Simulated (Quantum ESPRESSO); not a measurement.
# HfCo: magnetocrystalline anisotropy, part 2 of 2

Wanted: the anisotropy energy of HfCo and its cost.

Quantum ESPRESSO 7.5; PBE; plane waves with PseudoDojo 0.4.1 SR PBE standard potentials, then spin–orbit coupling on the fully relativistic files of the same set.

So far: The structure; Collinear run on scalar-relativistic files; One pass along [001] on 10×10×10; One pass along [111] on 10×10×10; One pass along [110] on 10×10×10; The smearing term.

## Step 7: Spin–orbit coupling, moments along [001]

Level of this step: PBE; plane waves with PseudoDojo 0.4 FR PBE standard potentials, spin-orbit coupling (Quantum ESPRESSO).

Fully relativistic PseudoDojo files and two-component spinors; the moments start along the axis and are free to turn.

pw.in reads:

```
&CONTROL
  calculation = 'scf'
  prefix = 'pwscf'
  outdir = './tmp'
  pseudo_dir = './pseudo_fr'
  disk_io = 'nowf'
/
&SYSTEM
  ibrav = 0
  celldm(1) = 8
  nat = 2
  ntyp = 2
  ecutwfc = 72
  nbnd = 42
  occupations = 'smearing'
  smearing = 'fd'
  degauss = 0.00367493
  noncolin = .true.
  lspinorb = .true.
  starting_magnetization(1) = 0
  starting_magnetization(2) = 0.1176
  angle1(2) = 0
  angle2(2) = 0
/
&ELECTRONS
  conv_thr = 4d-11
  electron_maxstep = 150
  mixing_beta = 0.3
/
ATOMIC_SPECIES
Hf    178.4900 Hf.upf
Co     58.9332 Co.upf
CELL_PARAMETERS alat
   0.7473866822895    0.0000000000000    0.0000000000000
   0.0000000000000    0.7473866822895    0.0000000000000
   0.0000000000000    0.0000000000000    0.7473866822895
ATOMIC_POSITIONS crystal
Hf      0.5000000000    0.5000000000    0.5000000000
Co      0.0000000000    0.0000000000    0.0000000000
K_POINTS automatic
8 8 8 0 0 0
HUBBARD {ortho-atomic}
U Co-3d 0.0001
```

The run is started by

```bash
OMP_NUM_THREADS=1 mpirun -n 4 pw.x -nk 4 -in pw.in > pw.out
```

What it wrote:

```text
[banner, memory and clock lines left out]
Program PWSCF v.7.5 starts

     Fixed quantization axis for GGA:     0.000000    0.000000    1.000000
     Message from routine setup:
     using ibrav=0 with symmetry is DISCOURAGED, use correct ibrav instead

     bravais-lattice index     =            0
     lattice parameter (alat)  =       8.0000  a.u.
     unit-cell volume          =     213.7500 (a.u.)^3
     number of atoms/cell      =            2
     number of atomic types    =            2
     number of electrons       =        29.00
     number of Kohn-Sham states=           42
     kinetic-energy cutoff     =      72.0000  Ry
     charge density cutoff     =     288.0000  Ry
     scf convergence threshold =      4.0E-11
     mixing beta               =       0.3000
     number of iterations used =            8  plain     mixing
     Exchange-correlation= PBE
                           (   1   4   3   4   0   0   0)
     Noncollinear calculation with spin-orbit

     Hubbard projectors: ortho-atomic
     Hubbard parameters of DFT+U (Dudarev formulation) in eV:
     U(Co-3d) =  0.0001

     Internal variables: lda_plus_u =T, lda_plus_u_kind = 0

     Internal variables: orbital_resolved =F, hub_pot_fix =F, apply_U = F

     [... lines left out ...]
     PseudoPot. # 1 for Hf read from file:
     Hf.upf
     Pseudo is Norm-conserving + core correction, Zval = 12.0

     PseudoPot. # 2 for Co read from file:
     Co.upf
     Pseudo is Norm-conserving + core correction, Zval = 17.0

     atomic species   valence    mass     pseudopotential
     Hf               12.00   178.49000     Hf( 1.00)
     Co               17.00    58.93320     Co( 1.00)

     16 Sym. Ops., with inversion, found

   Cartesian axes

     site n.     atom                  positions (alat units)
         1        Hf     tau(   1) = (   0.3736933   0.3736933   0.3736933  )
         2        Co     tau(   2) = (   0.0000000   0.0000000   0.0000000  )

     number of k points=    75  Fermi-Dirac smearing, width (Ry)=  0.0037

     Dense  grid:    17557 G-vectors     FFT dimensions: (  36,  36,  36)

     Generating pointlists ...
     new r_m :   0.2670 (alat units)  2.1359 (a.u.) for type    1
     new r_m :   0.2670 (alat units)  2.1359 (a.u.) for type    2

     Initial potential from superposition of free atoms

     starting charge      28.9978, renormalised to      29.0000

     STARTING HUBBARD OCCUPATIONS:

     ================= HUBBARD OCCUPATIONS ================
     ------------------------ ATOM    2 ------------------------
     Tr[ns(  2)] (up, down, total) =   5.00000  2.00000  7.00000
     [... lines left out ...]
     Atomic magnetic moment mx, my, mz =     0.000000    0.000000    3.000000

     Number of occupied Hubbard levels =    7.0000

     atom number    1 relative position :    0.3737   0.3737   0.3737
     charge :     9.658401  (integrated on a sphere of radius 0.267)
     magnetization :          0.000000    0.000000    0.034750
     magnetization/charge:    0.000000    0.000000    0.003598
     polar coord.: r, theta, phi [deg] :     0.034750    0.000000  360.000000

     atom number    2 relative position :    0.0000   0.0000   0.0000
     charge :    16.040652  (integrated on a sphere of radius 0.267)
     magnetization :          0.000000    0.000000    1.816715
     magnetization/charge:    0.000000    0.000000    0.113257
     polar coord.: r, theta, phi [deg] :     1.816715    0.000000  360.000000

     Atomic wfc used for Hubbard projectors are orthogonalized

     Starting wfcs are   40 randomized atomic wfcs +    2 random wfcs

     Self-consistent Calculation

     iteration #  1     ecut=    72.00 Ry     beta= 0.30
     Davidson diagonalization with overlap
     ethr =  1.00E-02,  avg # of iterations =  3.6

     ================= HUBBARD OCCUPATIONS ================
     ------------------------ ATOM    2 ------------------------
     Tr[ns(  2)] (up, down, total) =   4.66359  4.10634  8.76993
     [... lines left out ...]
     Atomic magnetic moment mx, my, mz =    -0.000000   -0.000000    0.557258

     Number of occupied Hubbard levels =    8.7699

     total energy              =    -418.87775628 Ry
     estimated scf accuracy    <       0.77153986 Ry

     total magnetization       =     0.00     0.00     0.58 Bohr mag/cell
     absolute magnetization    =     0.73 Bohr mag/cell

     [... further iterations left out ...]

     iteration # 15     ecut=    72.00 Ry     beta= 0.30
     Davidson diagonalization with overlap
     ethr =  1.09E-12,  avg # of iterations =  2.0

     atom number    1 relative position :    0.3737   0.3737   0.3737
     charge :     9.351602  (integrated on a sphere of radius 0.267)
     magnetization :          0.000000    0.000000   -0.066716
     magnetization/charge:    0.000000    0.000000   -0.007134
     polar coord.: r, theta, phi [deg] :     0.066716  180.000000  360.000000

     atom number    2 relative position :    0.0000   0.0000   0.0000
     charge :    16.191557  (integrated on a sphere of radius 0.267)
     magnetization :         -0.000000    0.000000    1.078280
     magnetization/charge:   -0.000000    0.000000    0.066595
     polar coord.: r, theta, phi [deg] :     1.078280    0.000000  360.000000

     End of self-consistent calculation

     ================= HUBBARD OCCUPATIONS ================
     ------------------------ ATOM    2 ------------------------
     Tr[ns(  2)] (up, down, total) =   4.44517  3.40893  7.85410
     [... lines left out ...]
     Atomic magnetic moment mx, my, mz =    -0.000000   -0.000000    1.036244

     Number of occupied Hubbard levels =    7.8541
     [... lines left out ...]
     the Fermi energy is    17.0550 ev

!    total energy              =    -419.13953648 Ry
     estimated scf accuracy    <          3.0E-11 Ry
     smearing contrib. (-TS)   =      -0.00054827 Ry
     internal energy E=F+TS    =    -419.13898821 Ry

     The total energy is F=E-TS. E is the sum of the following terms:
     one-electron contribution =    -180.35309676 Ry
     hartree contribution      =     106.07098372 Ry
     xc contribution           =     -84.66029775 Ry
     ewald contribution        =    -260.19658251 Ry
     Hubbard energy            =       0.00000511 Ry

     total magnetization       =    -0.00    -0.00     0.92 Bohr mag/cell
     absolute magnetization    =     1.25 Bohr mag/cell

     convergence has been achieved in  15 iterations
```

It took 1.7 min on 4 MPI ranks of Arm Neoverse V1, shared host; peak memory 0.67 GiB.

Spin moment in the atom's sphere by atom:

```tsv
atom	x (μB)	y (μB)	z (μB)	size
Hf1	0.00	0.00	-0.07	0.07
Co2	0.00	0.00	1.08	1.08
```

Read from the output:

```yaml
smearing_term_ts: 0.007460 eV
magnetization: 0, 0, 0.916 μB
absolute_magnetization: 1.249 μB
final_state: ferromagnetic
```

Orbital moments, from the spinor occupation matrices of the projected shells that the run saves (a U of 0.0001 eV is typed only to have them written):

```tsv
atom	spin moment along the axis, in the sphere (μB)	orbital moment along the axis, projected shell (μB)
Co2	1.078	0.076
```

## Step 8: Spin–orbit coupling, moments along [111]

pw.in, as its differences from that of step 7:

```diff
@@ -21,4 +21,4 @@
   starting_magnetization(2) = 0.1176
-  angle1(2) = 0
-  angle2(2) = 0
+  angle1(2) = 54.736
+  angle2(2) = 45
 /
```

What it wrote:

```text
     [... lines left out ...]
Program PWSCF v.7.5 starts
     [... lines left out ...]
     number of atoms/cell      =            2
     [... lines left out ...]
     number of electrons       =        29.00
     number of Kohn-Sham states=           42
     kinetic-energy cutoff     =      72.0000  Ry
     charge density cutoff     =     288.0000  Ry
     scf convergence threshold =      4.0E-11
     [... lines left out ...]
     Noncollinear calculation with spin-orbit
     [... lines left out ...]
     12 Sym. Ops., with inversion, found
     [... lines left out ...]
     number of k points=    65  Fermi-Dirac smearing, width (Ry)=  0.0037
     [... lines left out ...]
     iteration # 15     ecut=    72.00 Ry     beta= 0.30
     [... lines left out ...]
     atom number    1 relative position :    0.3737   0.3737   0.3737
     [... lines left out ...]
     magnetization :         -0.038517   -0.038517   -0.038517
     [... lines left out ...]
     atom number    2 relative position :    0.0000   0.0000   0.0000
     [... lines left out ...]
     magnetization :          0.622553    0.622553    0.622553
     [... lines left out ...]
     Tr[ns(  2)] (up, down, total) =   4.22619  3.62790  7.85409
     [... lines left out ...]
     the Fermi energy is    17.0549 ev
!    total energy              =    -419.13953676 Ry
     estimated scf accuracy    <          3.3E-11 Ry
     smearing contrib. (-TS)   =      -0.00054785 Ry
     [... lines left out ...]
     total magnetization       =     0.53     0.53     0.53 Bohr mag/cell
     absolute magnetization    =     1.25 Bohr mag/cell
     convergence has been achieved in  15 iterations
```

It took 93 s on 4 MPI ranks; peak memory 0.63 GiB; 6.2 min of CPU time.

Spin moment in the atom's sphere by atom:

```tsv
atom	x (μB)	y (μB)	z (μB)	size
Hf1	-0.04	-0.04	-0.04	0.07
Co2	0.62	0.62	0.62	1.08
```

Read from the output:

```
smearing term TS       : 0.007454 eV
magnetization          : 0.529, 0.529, 0.529 μB
absolute magnetization : 1.249 μB
final state            : ferromagnetic
```

Orbital moments, from the spinor occupation matrices of the projected shells that the run saves:

```tsv
atom	spin moment along the axis, in the sphere (μB)	orbital moment along the axis, projected shell (μB)
Co2	1.078	0.076
```

## Step 9: Spin–orbit coupling, moments along [110]

pw.in, as its differences from that of step 8:

```diff
@@ -21,3 +21,3 @@
   starting_magnetization(2) = 0.1176
-  angle1(2) = 54.736
+  angle1(2) = 90
   angle2(2) = 45
```

What it wrote:

```text
     [... lines left out ...]
Program PWSCF v.7.5 starts
     [... lines left out ...]
     number of atoms/cell      =            2
     [... lines left out ...]
     number of electrons       =        29.00
     number of Kohn-Sham states=           42
     kinetic-energy cutoff     =      72.0000  Ry
     charge density cutoff     =     288.0000  Ry
     scf convergence threshold =      4.0E-11
     [... lines left out ...]
     Noncollinear calculation with spin-orbit
     [... lines left out ...]
      8 Sym. Ops., with inversion, found
     [... lines left out ...]
     number of k points=   105  Fermi-Dirac smearing, width (Ry)=  0.0037
     [... lines left out ...]
     iteration # 15     ecut=    72.00 Ry     beta= 0.30
     [... lines left out ...]
     atom number    1 relative position :    0.3737   0.3737   0.3737
     [... lines left out ...]
     magnetization :         -0.047172   -0.047172   -0.000000
     [... lines left out ...]
     atom number    2 relative position :    0.0000   0.0000   0.0000
     [... lines left out ...]
     magnetization :          0.762463    0.762463    0.000000
     [... lines left out ...]
     Tr[ns(  2)] (up, down, total) =   3.92705  3.92705  7.85409
     [... lines left out ...]
     the Fermi energy is    17.0549 ev
!    total energy              =    -419.13953669 Ry
     estimated scf accuracy    <          3.2E-11 Ry
     smearing contrib. (-TS)   =      -0.00054796 Ry
     [... lines left out ...]
     total magnetization       =     0.65     0.65    -0.00 Bohr mag/cell
     absolute magnetization    =     1.25 Bohr mag/cell
     convergence has been achieved in  15 iterations
```

It took 2.4 min on 4 MPI ranks; peak memory 0.8 GiB.

Spin moment in the atom's sphere by atom:

```tsv
atom	x (μB)	y (μB)	z (μB)	size
Hf1	-0.05	-0.05	0.00	0.07
Co2	0.76	0.76	0.00	1.08
```

Read from the output:

* smearing term TS: 0.007455 eV
* magnetization: 0.647, 0.647, 0 μB
* absolute magnetization: 1.249 μB
* final state: ferromagnetic

Orbital moments, from the spinor occupation matrices of the projected shells that the run saves:

```tsv
atom	spin moment along the axis, in the sphere (μB)	orbital moment along the axis, projected shell (μB)
Co2	1.078	0.076
```

## Step 10: The axes together

A pass yields neither state nor moment: for the force theorem these columns are the collinear run's. Anisotropy, by row:

```tsv
way	mesh	axis	state	energy less the first axis' (meV a primitive cell)	largest spin moment (μB)	CPU time (s)
force theorem	10x10x10	[001]	ferromagnetic	0	1.082	458.3
force theorem	10x10x10	[111]	ferromagnetic	-0.003513	1.082	410.3
force theorem	10x10x10	[110]	ferromagnetic	-0.002642	1.082	662.3
self-consistent	8x8x8	[001]	ferromagnetic	0	1.078	416.3
self-consistent	8x8x8	[111]	ferromagnetic	-0.003858	1.078	373.4
self-consistent	8x8x8	[110]	ferromagnetic	-0.002897	1.078	587.6
```

## Step 11: Outcome

* state: ferromagnetic
* largest spin moment: 1.08 μB
* easy axis of those tried, on this mesh: not resolved
* energy along [111] less [001] (self-consistent): -0.00386 meV a primitive cell, -0.020 MJ/m³
* orbital moment of Co2 along its spin, axis [001]: 0.0758 μB

On 10×10×10, leaving out the smearing term would shift a difference by 0.0053 meV, against 0.0035 meV for the largest. The orbital moment of the largest spin is parallel to it; semilocal functionals usually give too small a size. Differences this small usually change with the mesh, so the easy axis is taken as not resolved. One mesh cannot show that the size is converged, and with itinerant moments even the sign can change with the mesh. Self-consistent runs on 8×8×8 give -0.0039 meV in 23 min of CPU time; the passes of the force theorem on 10×10×10 give -0.0035 meV in 26 min. Shape anisotropy is not included. The moments were started parallel in the primitive cell; if the crystal orders otherwise, its anisotropy is another. The cutoff lies under the 96 Ry that these files are usually run at.

[Logs and program files are shortened in this print: banners, set-up blocks, solver, clock and traceback lines can be left out without a mark of their own.]

[Logs are printed without paths, hosts, clocks, repeated set-up lines and the standing remarks that a program may print on its own settings, such as how far it seeks lower states.]

[Hosts, paths, dates, database ids (printed as entryN), source tags and the programs' standing remarks are cut or masked in the printed files.]

[Where a cell is said to come from a database of computed structures, the database is the Materials Project.]
